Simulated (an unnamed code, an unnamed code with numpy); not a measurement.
# YN: band edges, effective masses and transport, part 2 of 2

Aim: where do the bands of YN have their extrema, how heavy are electrons and holes, and what Seebeck coefficient follows?

unnamed code; DFT PBE, scalar-relativistic, plane waves, PAW; PAW set soft_1.

So far, gap on the ground-state mesh (eV): step 2 (a first look on a coarse mesh) 0.161; step 3 (the cell as tabulated) 0.177; step 4 (band mesh and path) 0.177; step 5 (effective masses) 0.177.

**6. Boltzmann transport at constant relaxation time**

Boltzmann transport with one relaxation time: doping only moves the chemical potential, and τ drops out of the Seebeck and Hall coefficients.

This step: DFT PBE, scalar-relativistic, plane waves, PAW; PAW set soft_1 (unnamed code with numpy post-processing).

Numbers from this step:

| Quantity | Value |
| --- | --- |
| hole density-of-states mass at 300 K | 1.07 m_e, all valleys |
| electron density-of-states mass at 300 K | 0.497 m_e, all valleys; rough where light |
| gap used | 0.1775 eV |

Rigid bands, constant relaxation time; rows that the mesh does not resolve are left out; x, y and z agree. Transport, by row, the first 40 of 44 rows:

```csv
T (K),"doping (cm^-3, + holes)",mu - E_VBM (eV),S x (uV/K),sigma/tau x (1/(Ω m s)),kappa_e/tau x (W/(m K s)),S² sigma/tau x (W/(m K² s)),"R_H, B along z (cm³/C)",Lorenz number (1e-8 V²/K²),conductivity mass (m_e),minority/majority carriers,mean S with tau ~ 1/DOS (uV/K)
300,-1.00e21,0.6863,-19.8,8.98e19,6.53e14,3.53e10,-0.00528,2.42,0.314,8.20e-14,-4.2
300,-3.00e20,0.4346,-40.4,3.47e19,2.45e14,5.66e10,-0.0173,2.35,0.244,4.60e-9,-19.2
300,-1.00e19,0.1891,-226.9,1.47e18,8.87e12,7.56e10,-0.514,2.01,0.192,0.0018,-168.1
300,-3.00e18,0.153,-313.1,4.61e17,4.00e12,4.52e10,-1.65,2.89,0.188,0.024,-253
300,-1.00e18,0.1271,-340.7,1.90e17,4.53e12,2.21e10,-3.73,7.93,-,0.17,-315
300,1.00e18,0.0808,160.5,9.57e16,7.53e12,2.46e9,-0.0968,26.2,-,0.17,-125.5
300,3.00e18,0.056,349.7,1.77e17,4.80e12,2.16e10,1.58,9.05,0.49,0.026,173.6
300,1.00e19,0.0236,315.3,5.38e17,4.51e12,5.35e10,0.644,2.79,0.525,0.0023,233.3
300,3.00e19,-0.01,234.7,1.58e18,1.03e13,8.72e10,0.218,2.18,0.534,2.10e-4,168.2
300,1.00e20,-0.0573,152.4,5.14e18,3.32e13,1.19e11,0.0637,2.15,0.548,1.00e-5,99.3
300,3.00e20,-0.1235,91.1,1.51e19,9.94e13,1.25e11,0.0199,2.2,0.56,2.60e-7,58.7
300,1.00e21,-0.2569,44.5,4.73e19,3.41e14,9.35e10,0.00529,2.41,0.596,4.40e-10,18
600,-1.00e21,0.6799,-40.2,8.90e19,1.27e15,1.44e11,-0.0053,2.37,0.317,1.80e-7,-12.2
600,-3.00e20,0.4239,-78.7,3.37e19,4.42e14,2.09e11,-0.0174,2.19,0.251,8.70e-5,-41.2
600,-1.00e20,0.2889,-138.1,1.26e19,1.58e14,2.41e11,-0.0516,2.09,0.224,0.0035,-92.9
600,-3.00e19,0.1981,-203.5,4.34e18,8.62e13,1.80e11,-0.153,3.31,-,0.064,-163.6
600,-1.00e19,0.1507,-196.1,2.28e18,1.06e14,8.77e10,-0.256,7.76,-,0.34,-201.1
600,-3.00e18,0.1298,-150.4,1.80e18,1.26e14,4.07e10,-0.27,11.6,-,0.72,-205.6
600,-1.00e18,0.1237,-129.4,1.70e18,1.31e14,2.85e10,-0.262,12.9,-,0.89,-203.8
600,-1.00e17,0.121,-118.8,1.67e18,1.34e14,2.35e10,-0.256,13.4,-,0.99,-202.4
600,1.00e17,0.1203,-116.3,1.66e18,1.34e14,2.25e10,-0.255,13.5,-,0.99,-202
600,1.00e18,0.1176,-105,1.63e18,1.37e14,1.79e10,-0.247,14,-,0.89,-200.1
600,3.00e18,0.1116,-77.8,1.57e18,1.41e14,9.50e9,-0.226,15,-,0.72,-194.4
600,1.00e19,0.0919,25,1.50e18,1.47e14,9.37e8,-0.119,16.4,-,0.35,-158.1
600,3.00e19,0.0504,199.8,1.97e18,1.21e14,7.87e10,0.0693,10.2,-,0.076,-7.9
600,1.00e20,-0.0183,224.5,5.13e18,9.72e13,2.58e11,0.0551,3.16,0.553,0.0066,130
600,3.00e20,-0.102,158.6,1.48e19,2.03e14,3.72e11,0.0191,2.29,0.573,4.40e-4,100.3
600,1.00e21,-0.2416,97.8,4.65e19,7.18e14,4.44e11,0.00533,2.58,0.606,8.90e-6,38.4
900,-1.00e21,0.6693,-60.8,8.77e19,1.82e15,3.24e11,-0.00534,2.3,0.321,3.60e-5,-22.2
900,-3.00e20,0.4058,-111.6,3.26e19,6.33e14,4.05e11,-0.0175,2.16,0.261,0.0035,-64.8
900,-1.00e20,0.2627,-162.5,1.29e19,3.68e14,3.41e11,-0.0463,3.16,-,0.063,-121.9
900,-3.00e19,0.1811,-149,6.88e18,4.52e14,1.53e11,-0.0754,7.31,-,0.39,-159
900,-1.00e19,0.1539,-112.2,5.77e18,5.15e14,7.26e10,-0.0761,9.92,-,0.73,-163.8
900,-3.00e18,0.1443,-93.4,5.49e18,5.37e14,4.79e10,-0.0733,10.9,-,0.91,-163.4
900,-1.00e18,0.1416,-87.6,5.42e18,5.43e14,4.16e10,-0.0722,11.1,-,0.97,-163
900,-1.00e17,0.1404,-84.9,5.39e18,5.45e14,3.88e10,-0.0716,11.2,-,1,-162.8
900,1.00e17,0.1401,-84.3,5.39e18,5.46e14,3.82e10,-0.0715,11.3,-,1,-162.7
900,1.00e18,0.1389,-81.5,5.36e18,5.48e14,3.56e10,-0.0709,11.4,-,0.97,-162.5
900,3.00e18,0.1362,-75.2,5.30e18,5.54e14,3.00e10,-0.0694,11.6,-,0.91,-161.8
900,1.00e19,0.1268,-51.9,5.13e18,5.71e14,1.38e10,-0.0632,12.4,-,0.73,-158.5
```

Mean of the diagonal. Table of Seebeck coefficient by p-type doping:

```
p-type doping (cm^-3)  300 K (μV/K)  600 K (μV/K)  900 K (μV/K)
               1.0e17             -          -116         -84.3
               1.0e18           160          -105         -81.5
               3.0e18           350         -77.8         -75.2
               1.0e19           315            25         -51.9
               3.0e19           235           200          19.9
               1.0e20           152           224           178
               3.0e20          91.1           159           206
               1.0e21          44.5          97.8           151
```

Density of states against energy, zero at the valence-band maximum; read off at these points:

| energy (eV) | density of states (states/eV/cell) |
| --- | --- |
| -1.50 | 3.75 |
| -1.40 | 2.51 |
| -1.30 | 2.25 |
| -1.20 | 1.87 |
| -1.10 | 1.70 |
| -1.00 | 1.54 |
| -0.98 | 1.67 |
| -0.90 | 1.50 |
| -0.84 | 1.55 |
| -0.80 | 1.15 |
| -0.78 | 1.46 |
| -0.70 | 1.22 |
| -0.60 | 1.04 |
| -0.50 | 0.797 |
| -0.40 | 0.422 |
| -0.30 | 0.250 |
| -0.20 | 0.16 |
| -0.10 | 0.109 |
| 0.00 | 0.006 |
| 0.10 | 0 |
| 0.20 | 0.008 |
| 0.30 | 0.0260 |
| 0.40 | 0.061 |
| 0.50 | 0.06 |
| 0.60 | 0.0960 |
| 0.70 | 0.103 |
| 0.80 | 0.143 |
| 0.90 | 0.125 |
| 1.00 | 0.17 |
| 1.10 | 0.214 |
| 1.20 | 0.227 |
| 1.30 | 0.231 |
| 1.40 | 0.253 |
| 1.50 | 0.263 |
| 1.60 | 0.262 |

The hot, lightly doped rows show conduction by both carriers. Its onset is set by the gap, which a semilocal level does not get right.

Settings: bands on 18×18×18 points, 1247 star functions (5 a point), sums on 108×108×108; no shift of the gap.

The thermal density-of-states mass of electrons, 0.50 mₑ, agrees with 0.50 mₑ from the curvature and the valley count.

**7. Results**

```yaml
gap: 0.177 eV, indirect
valence_band_maximum: Γ
conduction_band_minimum: X
electron_masses_m: 0.103, 0.103, 1.27
electron_valleys: 3
hole_masses_along_100_from_the_top_branch_down_m: 1.02, 1.02, 0.166
hole_masses_along_111_from_the_top_branch_down_m: 0.486, 0.486, 0.257
seebeck_coefficient_at_300_k_n_type_1e19_cm_minus3_x_y_z: -227, -227, -227 µV/K
seebeck_coefficient_at_300_k_p_type_1e19_cm_minus3_x_y_z: 315, 315, 315 µV/K
```

What this shows: YN has an indirect gap of 0.18 eV at this level, from Γ to X. The conduction valley is strongly anisotropic: its heaviest mass is 12 times its lightest. It turns non-parabolic quickly (1.4 per eV), so the mass rises with filling. The valence top is 3-fold degenerate, so holes have several branches whose masses depend on direction. Spin–orbit coupling, left out here, would split a branch off, which lowers the hole density of states and the p-type Seebeck coefficient. At low doping and high temperature, carriers excited across this gap cut the Seebeck coefficient and raise the Lorenz number. Semilocal functionals usually give gaps that are too small, and light masses that are too light along with them. Spin–orbit coupling is left out, which can shift and split bands of the heavier elements. The cell is held at the given size, where this functional leaves a pressure of 3.0 GPa; gaps, masses and elastic constants belong to that cell. Heavy hole masses rest on level differences of a few meV, which the changing plane-wave count disturbs at this cutoff; they can be off by a quarter.

Wall times in the study that this comes from, which may hold more runs than are used here (unnamed code, PBE, YN, 2 atoms, cutoff 420 eV), all on 4 threads of Arm Neoverse V2, shared host:

| run | k-mesh | dense mesh | wall time |
| --- | --- | --- | --- |
| SCF | 6×6×6 | – | 0.64 s |
| SCF | 12×12×12 | – | 0.48 s |
| SCF, dense-mesh levels and bands, from a saved state | 12×12×12 | 18×18×18 | 1.1 s |
| SCF and states at listed k-points, from a saved state | 12×12×12 | – | 0.92 s |

Each time is that of one step. Some steps read the files of earlier runs, which need not all be listed here.

[Launcher and loader lines and one remark on files are left out of these logs.]

[Logs are printed without paths, hosts, clocks, repeated set-up lines and the standing remarks that a program may print on its own settings, such as how far it seeks lower states.]

[Hosts, paths, dates, database ids (printed as entryN), source tags and the programs' standing remarks are cut or masked in the printed files.]
